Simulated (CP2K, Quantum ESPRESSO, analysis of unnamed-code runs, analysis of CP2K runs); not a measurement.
# LiF (Fm-3m):Al_Li, a ladder of methods on one cell (CP2K), part 2 of 3

Question: at which Fermi levels does Al_Li in LiF (Fm-3m) change its charge, and how much of the answer depends on the basis and the functional? The model is a cell of 64 host atoms with 1 Li taken out and 1 Al put in.

CP2K 2026.2; CP2K Gaussian and plane waves DFT, PBEsol, SR-DZVP basis, GTH potentials; charged supercells in a uniform background, point-charge correction with alignment at far sites; energies and band edges count from a defect-free reference that was run again at each level.

So far. Step 2 (Band edges): The gap at this level is 8.50 eV.

## Step 3: Relaxing each charge state (continued)

Level of this step: CP2K Gaussian and plane waves DFT, PBEsol, SR-DZVP basis, GTH potentials; relaxation of all atoms of a defect supercell at fixed charge in a uniform background (CP2K).

Relaxation path:

```
step  energy less that of the first step (eV)
   0                                   0.0000
   1                                  -0.3241
   2                                  -0.4220
   3                                  -0.4550
   4                                  -0.5326
   5                                  -0.5039
   6                                  -0.5798
   7                                  -0.5744
   8                                  -0.5897
   9                                  -0.5887
  10                                  -0.5919
  11                                  -0.5924
  12                                  -0.5930
  13                                  -0.5934
  14                                  -0.5938
```

The atoms that moved most (Å, the mean shift of all atoms taken out):

```
atom      dx      dy      dz  length
Li58   0.042   0.154   0.157   0.224
Li60   0.176   0.124   0.000   0.216
Li27  -0.100  -0.003   0.170   0.197
Li50   0.045   0.128  -0.127   0.186
Li12  -0.144  -0.106   0.033   0.181
Li42  -0.001  -0.073   0.155   0.171
Li51   0.151  -0.004  -0.058   0.162
Li28  -0.077   0.140  -0.019   0.161
```

Neighbours of Al57 at the end:

```
atom  distance (Å)
 F61         1.969
 F62         1.986
 F46         2.036
 F63         2.037
 F31         2.042
 F53         2.053
Li44         2.998
Li12         2.999
Li34         3.001
Li42         3.001
Li51         3.005
Li19         3.006
Li59         3.007
Li27         3.007
Li50         3.012
Li28         3.013
```

Energies on the run's own zero. States near gap, by row:

```
spin  k  band  energy (eV)  filled by count
  up  0   156      -0.6245                1
  up  0   157      -0.4868                1
  up  0   158      -0.4851                1
  up  0   159      -0.4848                1
  up  0   160        6.212                1
  up  0   161        8.719                0
  up  0   162        9.252                0
  up  0   163        9.273                0
  up  0   164         9.35                0
down  0   155      -0.6239                1
down  0   156       -0.623                1
down  0   157      -0.4824                1
down  0   158      -0.4809                1
down  0   159      -0.4804                1
down  0   160        6.822                0
down  0   161        8.914                0
down  0   162        9.572                0
down  0   163        9.581                0
```

Spin density in the ac plane at fractional y = 0.498, through the centre, with atoms of Li and F and Al within 0.45 Å of it.

Ten even steps from '_' (0.00 e/Å³) to '@' (0.20 e/Å³), each cell a mean:
```
______________________________________________
______________________________________________
______________________________________________
______________________________________________
______________________________________________
______________________::..____________________
____________________..##==____________________
______________________________________________
__________________..........__________________
__________________::::::::::..________________
____________++::__::::__..::..__==::__________
__________..%%--__::::__..::..__##==__________
____________..____::--::::--..__....__________
__________________::::----::..________________
______________________________________________
______________________--::____________________
____________________..@@**____________________
______________________..______________________
______________________________________________
______________________________________________
______________________________________________
______________________________________________
______________________________________________
```
Columns run along a (8.2 Å), rows up along c (8.2 Å). Atoms in or near the plane, at fractional coordinates: Li at (0.00, 0.00), Li at (0.24, 0.24), F at (0.00, 0.25), F at (0.25, 0.00), Li at (0.00, 0.50), Li at (0.24, 0.76), F at (0.00, 0.75), F at (0.25, 0.50), Li at (0.50, 0.00), Li at (0.76, 0.24), F at (0.50, 0.25), F at (0.75, 0.00), Al at (0.50, 0.50), Li at (0.76, 0.76) and more.

Electrostatic potential energy in the ac plane at fractional y = 0.498, through the centre, with atoms of Li and F and Al within 0.45 Å of it. With pseudopotentials it is smooth inside the atoms' cores, unlike the true potential.

Ten even steps from '0' (-98 eV) to '9' (6 eV), each cell a mean:
```
78998338998789996259998
99999889999999999899999
99999999999999999999999
99999999999999999999999
37998789998569998789995
05998778995018998779982
48999889997249999889996
99999999999889999999999
99999999999899999999999
89999889997678999899999
78998227985237995159998
78998017985126894039997
89999669987557998589998
99999999998889999999999
99999999999999999999999
79999899999789999899998
16998789996128998789983
06998778996028998779983
89999889999889999889998
99999999999999999999999
99999999999999999999999
88999669998889998679998
78998017998778994039997
```
Columns run along a (8.2 Å; values clipped at the 3rd and 97th percentile), rows up along c (8.2 Å). Atoms in or near the plane, at fractional coordinates: Li at (0.00, 0.00), Li at (0.24, 0.24), F at (0.00, 0.25), F at (0.25, 0.00), Li at (0.00, 0.50), Li at (0.24, 0.76), F at (0.00, 0.75), F at (0.25, 0.50), Li at (0.50, 0.00), Li at (0.76, 0.24), F at (0.50, 0.25), F at (0.75, 0.00), Al at (0.50, 0.50), Li at (0.76, 0.76) and more.

The states that were run, at the zone centre alone, on 1 thread of Arm Neoverse V1, shared host:

```
charge  moment (μB)    outcome  structures computed  largest displacement of a host atom from its site (Å)  lowest empty less highest filled level (eV)
    +2            0  converged                   14                                                   0.21                                         8.07
     0            0  converged                   15                                                   0.21                                         3.56
    +1            1  converged                   15                                                   0.13                                         0.61
```

Against the host's sites the lattice moves most at charge 0 (0.21 Å); the smallest move among the states is 0.13 Å.

## Step 4: Corrections and levels

A charged cell interacts with its images and the background. The point-charge term, screened by the static dielectric constant, takes that out, and the potential far from the defect is aligned with the host's. Chemical potentials: Al (fcc), F (F2 molecule) and Li (bcc), run alike.

By state, in eV; the first energy still holds the atoms taken out or put in:

```
charge  moment (μB)  energy over the host, electrons at the valence top  point-charge term  potential shift at far sites  its spread  correction
     0            0                                             150.751              0.000                             -           -       0.000
    +1            1                                             144.354              0.266                         0.143       0.073       0.409
    +2            0                                             136.387              1.063                         0.131       0.107       1.325
```

Potentials at atomic sites for charge +1, some of the atoms; distances and the model charge refer to the site on which the defect was built:

```
atom  distance from that site (Å)  potential less the host's (eV)  point-charge model (eV)
 F61                        1.988                          -0.924                   -0.263
Li19                        2.982                           0.151                   -0.031
Li44                        3.006                           0.137                   -0.028
  F8                        3.514                           0.328                    0.035
 F56                        3.545                           0.333                    0.038
 F14                        4.548                           0.111                    0.066
 F29                        4.560                           0.114                    0.067
 Li3                        4.996                           0.327                    0.100
Li20                        5.008                           0.332                    0.101
Li33                        5.755                           0.226                    0.109
 F39                        6.112                           0.280                    0.130
```

Over the charge states the far sites scatter by a standard deviation of up to 0.11 eV about the model, a measure of how poorly the alignment is known.

Limit set by the element alone; other compounds of these elements are not counted. Chemical potentials from the elements' reference states: F 0.00 eV, Li -5.92 eV, Al 0.00 eV. Formation energies (F-rich), with the Fermi level at the valence top and at the conduction bottom (gap 8.50 eV):

```
charge  at valence top (eV)  at conduction bottom (eV)  correction included (eV)
    +2               -13.62                       3.38                      1.32
    +1                -6.57                       1.93                      0.41
     0                -0.58                      -0.58                      0.00
```

```json
{"Fermi level (eV)": "0.00", "lowest formation energy (eV)": "-13.62"}
{"Fermi level (eV)": "0.77", "lowest formation energy (eV)": "-12.08"}
{"Fermi level (eV)": "1.54", "lowest formation energy (eV)": "-10.53"}
{"Fermi level (eV)": "2.32", "lowest formation energy (eV)": "-8.99"}
{"Fermi level (eV)": "3.09", "lowest formation energy (eV)": "-7.44"}
{"Fermi level (eV)": "3.86", "lowest formation energy (eV)": "-5.90"}
{"Fermi level (eV)": "4.64", "lowest formation energy (eV)": "-4.34"}
{"Fermi level (eV)": "5.41", "lowest formation energy (eV)": "-2.79"}
{"Fermi level (eV)": "6.18", "lowest formation energy (eV)": "-1.25"}
{"Fermi level (eV)": "6.96", "lowest formation energy (eV)": "-0.58"}
{"Fermi level (eV)": "7.73", "lowest formation energy (eV)": "-0.58"}
{"Fermi level (eV)": "8.50", "lowest formation energy (eV)": "-0.58"}
```

Limit set by the element alone; other compounds of these elements are not counted. Chemical potentials from the elements' reference states: Li 0.00 eV, F -5.92 eV, Al 0.00 eV. Formation energies (Li-rich), with the Fermi level at the valence top and at the conduction bottom (gap 8.50 eV):

```
charge  at valence top (eV)  at conduction bottom (eV)  correction included (eV)
    +2                -7.70                       9.31                      1.32
    +1                -0.65                       7.86                      0.41
     0                 5.34                       5.34                      0.00
```

| Fermi level (eV) | lowest formation energy (eV) |
| --- | --- |
| 0.00 | -7.70 |
| 0.77 | -6.15 |
| 1.54 | -4.61 |
| 2.32 | -3.06 |
| 3.09 | -1.52 |
| 3.86 | 0.02 |
| 4.64 | 1.58 |
| 5.41 | 3.13 |
| 6.18 | 4.67 |
| 6.96 | 5.34 |
| 7.73 | 5.34 |
| 8.50 | 5.34 |

So at this level: (+2/+1) at 7.05 eV (7.97 without the correction) and (+1/0) at 5.99 eV (6.40 without the correction), in a gap of 8.50 eV. Charge +1 is not the lowest at any Fermi level, so the levels next to it are not crossed: the charge changes at (+2/0), 6.52 eV. At the zone centre alone a defect band is sampled at one point, which in cells of this size can move these levels by tenths of an eV or more.

(Continued in part 3 of 3.)

[Logs are printed without paths, hosts, clocks, repeated set-up lines and the standing remarks that a program may print on its own settings, such as how far it seeks lower states.]

[Hosts, paths, dates, database ids (printed as entryN), source tags and the programs' standing remarks are cut or masked in the printed files.]

[For some hosts the program warned that the k-mesh of the response run may be too coarse for force constants and the static dielectric constant; such warnings are not shown here.]

[Charge tables in the logs are Mulliken or Hirshfeld populations, whose sizes and signs can differ; where basis functions stand at a vacancy, SIESTA counts their charge against the missing atom's valence.]

[In relaxation paths of CP2K, step 0 can be the structure after the first move, since the trajectory file begins there, and the last row can be the final structure solved once more.]

[This study's Quantum ESPRESSO runs used version 7.5.]
